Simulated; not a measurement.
# Calculated records

**LiAu (Pm-3m): phonons and vibrational spectra**

It takes space group Pm-3m (No. 221, cubic). Conventional cell: a = 3.058 Å, b = 3.058 Å, c = 3.058 Å, α = 90.00°, β = 90.00°, γ = 90.00°. Nearest to Li lie 8 Au at 2.65 Å. Nearest to Au lie 8 Li at 2.65 Å. Farther neighbours are not listed.

* method: DFT PBEsol, scalar-relativistic, plane waves, PAW; PAW set soft_1
* program: unnamed code
* settings of one run: cutoff 420 eV, 16×16×16 k-mesh, 4×4×4 q-mesh, Methfessel-Paxton occupations, smearing width 0.2 eV, PAW set soft 1
* cost: 4 runs, 5.4 min in all on 4 threads of Intel Xeon Platinum 8488C (Sapphire Rapids), shared host (the runs of this entry)
* notes: The program’s warnings: eigensolver not converged and vibrations at or below zero. With no gap, or one that is small against the smearing, the frequencies hang on the k mesh and the smearing, most of all near Kohn anomalies. Spin-orbit coupling is left out, which can matter for the heavy elements here. The PAW files were made for PBE and serve the other functionals too. A phonon run warned that its eigensolver left some bands unconverged in a pass. These are harmonic frequencies at zero temperature: anharmonic shifts, linewidths and thermal expansion are left out.
* space group after relaxation (within 0.01 Å): Pm-3m
* volume per atom: 14.3 Å³
* electronic character: no gap on this mesh
* highest optical mode at the zone centre (no LO-TO term): 358 cm⁻¹
* lowest optical zone-centre mode: 358 cm⁻¹
* lowest mode on the q mesh (acoustic modes at Γ apart): 25.2 cm⁻¹
* highest frequency on the path or at a solved wavevector: 430 cm⁻¹
* imaginary modes on the 4×4×4 q mesh: none

No mode is imaginary at the 10 irreducible wavevectors solved, but between them the interpolated path dips to 7.3i cm⁻¹, so stability is not settled. The optical modes at Γ form one degenerate level at 358 cm⁻¹.

[Hosts, paths, dates, database ids (printed as entryN), source tags and the programs' standing remarks are cut or masked in the printed files.]
